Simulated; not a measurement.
# The InAs/GaSb superlattice along [001]: levels across the interface, part 2 of 3

Wanted: how the levels line up in the InAs/GaSb superlattice along [001]. Spin–orbit coupling is left out of the bands throughout.

DFT, LDA, plane-wave PAW, default files, scalar-relativistic.

So far: The starting structure; Relaxing the atoms; Bands by layer.

### 3. Bands by layer (continued)

Maxima picked by a test of local sharpness, so broad peaks and shoulders can be missing; peaks within 0.45 eV of a curve's cut are left out. Valence peaks, by row:

```
photon energy (eV)  binding energy (eV)  height (% of the maximum within 13 eV)  main shell  its share (%)
              21.2                10.46                                   6.871       In 5p          40.66
              21.2                5.962                                   42.28       As 4p          66.82
              21.2                2.412                                     100       As 4p          52.67
              21.2                1.762                                   98.52       As 4p          53.95
                60                28.61                                    1310       Sb 4d          99.88
                60                14.61                                    1480       In 4d          87.71
                60                6.012                                   11.29       In 4d          34.31
                60                1.762                                   11.85       In 4d          33.27
               900                28.61                                   817.2       Sb 4d          99.77
               900                14.71                                    1447       In 4d          66.72
               900                10.61                                   60.08       In 4d          33.83
               900                5.962                                   39.44       As 4p          27.97
               900                2.412                                   50.11       As 4p          41.03
               900                1.762                                   48.82       As 4p           42.5
              1487                28.61                                   929.2       Sb 4d          99.81
              1487                14.66                                    1434       In 4d          77.76
              1487                10.61                                   77.41       As 4s          37.46
              1487                5.962                                   55.82       As 4p          26.41
              1487                2.412                                   69.81       As 4p          39.37
              1487                1.762                                   67.79       As 4p          40.91
              5415                28.61                                   475.5       Sb 4d          99.83
              5415                14.61                                   609.3       In 4d          89.32
              5415                10.56                                     100       As 4s           51.9
              5415                5.962                                   80.33       In 5s          35.09
              5415                2.462                                   81.06       Sb 5p          39.58
              5415                1.762                                   77.63       Sb 5p           41.7
```

From the top of the filled bands on the mesh. Table of planar mean, electrostatic potential by z:

```
z (Å)  planar mean, electrostatic potential (eV)
  0.0                                      -4.51
  0.5                                      -3.48
  1.0                                      -1.72
  1.5                                    -0.0494
  2.0                                      -1.31
  2.5                                      -3.04
  3.0                                      -4.48
  3.5                                      -3.48
  4.0                                      -1.73
  4.5                                    -0.0495
  5.0                                      -1.26
  5.5                                      -3.01
  6.0                                      -4.44
  6.5                                      -3.47
  7.0                                      -1.73
  7.5                                    -0.0525
  8.0                                      -1.23
  8.5                                      -3.00
  9.0                                      -4.42
  9.5                                      -3.46
 10.0                                      -1.78
 10.5                                     -0.210
 11.0                                      -1.60
 11.5                                      -2.29
 12.0                                      -1.98
 12.5                                      -2.29
 13.0                                      -3.09
 13.5                                      -3.42
 14.0                                      -2.71
 14.5                                      -2.04
 15.0                                      -2.00
 15.5                                      -2.28
 16.0                                      -3.07
 16.5                                      -3.45
 17.0                                      -2.74
 17.5                                      -2.06
 18.0                                      -2.02
 18.5                                      -2.26
 19.0                                      -3.04
 19.5                                      -3.48
 20.0                                      -2.77
 20.5                                      -2.06
 21.0                                      -2.02
 21.5                                      -2.26
 22.0                                      -2.96
 22.5                                      -3.35
 23.0                                      -2.43
 23.5                                      -2.14
 24.0                                      -4.28
```

Shapes are the site's partial DOS without matrix elements, which overweights lines from ligand s bands. Table of intensity by emission energy less the core level's binding energy, zero at the top of the filled bands on the mesh; read off at these points; 7 of 10 lines; values in % of the unpolarised maximum:

```
emission energy less the core level's binding energy (eV)  As K-beta valence  As K-beta valence, E along x  As K-beta valence, E along y  As K-beta valence, E along z  As L3-N1  Ga K-beta valence  Ga K-beta valence, E along x
                                                    -29.0              0.365                         0.366                         0.364                         0.364     0.278              0.880                         0.909
                                                    -28.0              0.397                         0.399                         0.396                         0.397     0.313              0.883                         0.910
                                                    -27.0              0.434                         0.435                         0.433                         0.433     0.353              0.734                         0.752
                                                    -26.0              0.475                         0.477                         0.474                         0.474     0.403              0.656                         0.666
                                                    -25.0              0.524                         0.526                         0.523                         0.522     0.464              0.648                         0.655
                                                    -24.0              0.581                         0.583                         0.580                         0.579     0.541              0.682                         0.687
                                                    -23.0              0.649                         0.651                         0.648                         0.647     0.640              0.743                         0.746
                                                    -22.0              0.731                         0.734                         0.731                         0.729     0.769              0.829                         0.830
                                                    -21.0              0.833                         0.837                         0.833                         0.830     0.944              0.942                         0.941
                                                    -20.0              0.964                         0.968                         0.964                         0.959      1.19               1.09                          1.09
                                                    -19.0               1.14                          1.14                          1.14                          1.13      1.56               1.29                          1.28
                                                    -18.0               1.39                          1.40                          1.39                          1.38      2.18               1.57                          1.55
                                                    -17.0               1.79                          1.80                          1.80                          1.78      3.36               1.98                          1.94
                                                    -16.0               2.51                          2.53                          2.51                          2.49      6.37               2.62                          2.54
                                                    -15.0               3.49                          3.54                          3.47                          3.46      12.5               3.53                          3.39
                                                    -14.0               3.80                          3.87                          3.78                          3.77      13.5               4.78                          4.54
                                                    -13.0               3.81                          3.83                          3.83                          3.77      20.3               7.37                          6.86
                                                    -12.0               4.49                          4.47                          4.57                          4.43      50.7               13.2                          12.1
                                                    -11.0               5.65                          5.58                          5.78                          5.59      96.3               23.5                          22.2
                                                    -10.0               6.95                          6.84                          7.16                          6.85      72.2               32.5                          33.5
                                                     -9.0               9.23                          9.08                          9.56                          9.06      25.8               28.4                          30.8
                                                     -8.0               14.5                          14.2                          15.1                          14.1      11.4               19.7                          21.0
                                                     -7.0               26.3                          25.9                          27.4                          25.6      8.43               20.7                          21.5
                                                     -6.0               42.3                          42.9                          42.6                          41.5      10.9               27.3                          28.1
                                                     -5.0               49.5                          50.4                          49.1                          49.1      11.5               35.0                          35.6
                                                     -4.0               63.6                          63.7                          63.7                          63.4      9.22               58.9                          58.8
                                                     -3.0               90.0                          90.1                          90.1                          89.9      7.50               92.2                          92.2
                                                     -2.3               99.9                           100                          98.8                           100      6.05               99.9                           101
                                                     -2.2              100.0                           101                          98.7                           101      5.81               99.4                           100
                                                     -2.0               99.0                          99.8                          97.4                         100.0      5.31               97.4                          98.5
                                                     -1.0               74.4                          75.1                          71.6                          76.4      2.92               68.2                          70.1
                                                      0.0               39.7                          40.0                          37.8                          41.1      1.53               33.3                          34.8
                                                      1.0               19.8                          20.0                          19.0                          20.4     0.975               15.7                          16.4
```

Window up to 3.8 eV. Shell moments, by row:

```
element  shell  occupied states an atom  centre of occupied part (eV)  rms width of occupied part (eV)  centre up to the window's top (eV)  rms width up to the window's top (eV)
     In     5s                    1.101                        -6.316                            2.647                              -3.189                                  4.656
     In     5p                    1.702                        -4.591                            3.714                              -1.505                                  4.587
     In     4d                     9.98                        -14.48                           0.9015                              -14.47                                  1.028
     As     4s                     1.53                        -10.32                            2.468                              -8.248                                  5.153
     As     4p                    3.662                        -3.203                             2.25                              -2.103                                  3.042
     Ga     4s                    1.218                        -6.975                            2.772                               -4.21                                  4.767
     Ga     4p                    2.066                        -4.343                             3.63                              -1.551                                  4.494
     Ga     3d                    9.989                        -15.05                           0.6349                              -15.04                                 0.7516
     Sb     5s                    1.418                        -9.046                            2.385                              -6.804                                   5.01
     Sb     5p                    3.261                        -3.171                            2.328                              -1.816                                  3.164
     Sb     4d                    9.991                        -28.59                           0.6283                              -28.58                                 0.9093
```

Shapes are the site's partial DOS without matrix elements, which overweights lines from ligand s bands. Emission peaks, by row:

```
                        line  energy (eV)  height (%)
           As K-beta valence       -2.212         100
As K-beta valence, E along x       -2.212       100.6
As K-beta valence, E along y       -2.262       98.86
As K-beta valence, E along z       -2.162       100.6
                    As L3-N1       -10.76         100
           Ga K-beta valence       -9.762       33.04
           Ga K-beta valence       -2.362         100
Ga K-beta valence, E along x       -9.662       34.78
Ga K-beta valence, E along x       -2.312       100.7
Ga K-beta valence, E along y       -9.962        31.8
Ga K-beta valence, E along y       -2.412        99.8
Ga K-beta valence, E along z       -9.712       32.97
Ga K-beta valence, E along z       -2.362       99.56
                    Ga L3-N1       -10.21       38.26
                    Ga L3-N1       -6.312         100
```

The broadened DOS, unweighted empty DOS by E, zero at the top of the filled bands on the mesh; read off at these points:

```
E (eV)  broadened DOS, unweighted empty DOS (states/eV/cell)
 -0.94                                                     0
 -0.84                                                     0
 -0.74                                                2.3e-5
 -0.64                                                1.3e-4
 -0.44                                               0.00226
 -0.34                                               0.00688
 -0.24                                                0.0174
 -0.14                                                0.0369
 -0.04                                                0.0679
  0.06                                                 0.113
  0.16                                                 0.179
  0.26                                                 0.277
  0.46                                                 0.629
  0.56                                                 0.898
  0.66                                                  1.24
  0.76                                                  1.66
  0.86                                                  2.22
  0.96                                                  2.95
  1.06                                                  3.88
  1.26                                                  6.07
  1.36                                                  7.15
  1.46                                                  8.19
  1.56                                                  9.22
  1.66                                                  10.3
  1.76                                                  11.2
  1.86                                                  12.0
  1.96                                                  12.5
  2.06                                                  12.4
  2.16                                                  11.9
  2.26                                                  11.0
  2.36                                                  10.1
  2.46                                                  9.30
  2.56                                                  8.71
  2.66                                                  8.22
  2.76                                                  7.73
  2.96                                                  7.02
  3.06                                                  7.15
  3.16                                                  7.70
  3.26                                                  8.59
```

The spectra weight each projected shell by its atomic cross section (Dirac–Hartree–Slater) and angular factor, for unpolarised light with the analyser at 45° from the beam. Broadening, on top of any smearing of the DOS itself: a Gaussian of 0.2 eV and a Lorentzian of 0.05 eV plus 0.05 times the binding energy (full widths), Fermi edge at 77 K. Curves are cut 10 eV under the photon energy, above any shell that the free atom's threshold puts out of reach, or at the lower edge of the window: 11.2 eV at 21.2 eV, 29.9 eV at 60 eV, 29.9 eV at 900 eV, 29.9 eV at 1486.7 eV and 29.9 eV at 5414.7 eV. Dipole terms alone, which is rough above 3 keV; no background, satellites or final-state effects.

How the area divides among the shells (%):

```
shell  21.2 eV  60 eV  900 eV  1486.7 eV  5414.7 eV
In 5s      0.1    0.0     0.4        0.6        2.2
In 5p      6.5    0.0     0.3        0.4        1.2
In 4d      0.0   36.4    32.9       34.5       30.9
As 4s      0.1    0.1     0.9        1.4        4.8
As 4p     50.5    0.2     1.6        2.1        3.4
Ga 4s      0.1    0.1     0.5        0.7        2.3
Ga 4p      7.8    0.0     0.4        0.5        0.7
Ga 3d      0.0   10.3    24.5       17.2        6.5
Sb 5s      0.3    0.1     0.7        1.0        4.2
Sb 5p     34.5    0.2     1.1        1.7        5.0
Sb 4d      0.0   52.6    36.8       39.9       38.7
```

Cross sections used, in Mb an electron:

```
shell  21.2 eV  60 eV  900 eV  1486.7 eV  5414.7 eV
In 5s   0.0079  0.042  0.0012     5.0e-4     4.3e-5
In 5p     0.37  0.018  5.8e-4     2.4e-4     1.4e-5
In 4d        -    3.0   0.011     0.0031     5.7e-5
As 4s   0.0061  0.085  0.0022     9.1e-4     6.7e-5
As 4p      1.3  0.033  0.0015     5.2e-4     1.8e-5
Ga 4s   0.0091  0.060  0.0014     5.8e-4     4.1e-5
Ga 4p     0.35  0.013  6.4e-4     2.1e-4     6.6e-6
Ga 3d        -   0.76  0.0079     0.0015     1.1e-5
Sb 5s    0.016  0.056  0.0017     7.3e-4     6.4e-5
Sb 5p     0.97  0.038  0.0012     5.0e-4     3.0e-5
Sb 4d        -    4.8   0.014     0.0043     8.5e-5
```

Regions along c: InAs middle from 3.0 to 7.4 Å, GaSb middle from 15.0 to 19.5 Å.

The largest force component on a free atom is 0.006 eV/Å, so the atoms are at rest for these settings too.

Run time: 1.8 min on 4 threads of Intel Xeon 6975P-C (Granite Rapids), shared host (SCF, states at listed k-points and DOS, LDA, InGaSbAs, 16 atoms, k-mesh 6×6×1, cutoff 420 eV, dense mesh 10×10×2).

[end of part 2 of 3]

[Logs are printed without paths, hosts, clocks, repeated set-up lines and the standing remarks that a program may print on its own settings, such as how far it seeks lower states.]

[Hosts, paths, dates, database ids (printed as entryN), source tags and the programs' standing remarks are cut or masked in the printed files.]

[Maps of the electrostatic potential energy from the program leave out the sawtooth potential of an applied field or a dipole correction, so their vacuum need not be flat; work functions include it.]
